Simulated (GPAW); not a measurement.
LiH (Fm-3m), treated twice.

The database entry behind the starting cell differs from later determinations by our own check (the deuteride, about 0.2 % short), so it need not match the best structure at ambient conditions.

```
Li H
1.0
     0.00000    2.03675    2.03675
     2.03675    0.00000    2.03675
     2.03675    2.03675    0.00000
Li H
1 1
Direct
  0.00000 0.00000 0.00000
  0.50000 0.50000 0.50000
```

The cell and positions come from the Crystallography Open Database and are kept as given unless a step says otherwise.

The first (GPAW, one-shot HSE06 on PBE, PAW, 8×8×8 mesh, static) moved the gap on the mesh from 3.00 eV to 4.02 eV.

**Question.** What gap does the second give (GPAW, one-shot PBE0 on PBE, PAW, 8×8×8 mesh, static)?

4.62 eV, that is +0.60 eV from the first. A hybrid holds a fixed share of exchange, and no screening is computed.

Measured cost of this study's runs, whether or not they are used above (GPAW, LiH, 2 atoms, cutoff 600 eV), all on 4 MPI ranks of Arm Neoverse V2, shared host:

| run | level | k-mesh | wall time |
| --- | --- | --- | --- |
| SCF | PBE | 10×10×10 | 3.5 s |
| hybrid levels | HSE06 on PBE | 8×8×8 | 3.1 s |
| hybrid levels | PBE0 on PBE | 8×8×8 | 3.6 s |

Each time is that of one step. Some steps read the files of earlier runs, which need not all be listed here.

[Paths, hosts, dates, memory and timing lines, banners, echoed tables and standing remarks are left out of the program output.]

[Logs are printed without paths, hosts, clocks, repeated set-up lines and the standing remarks that a program may print on its own settings, such as how far it seeks lower states.]

[Runs of the session that timed out or met a known fault of the program may be left out.]

[Hosts, paths, dates, database ids (printed as entryN), source tags and the programs' standing remarks are cut or masked in the printed files.]
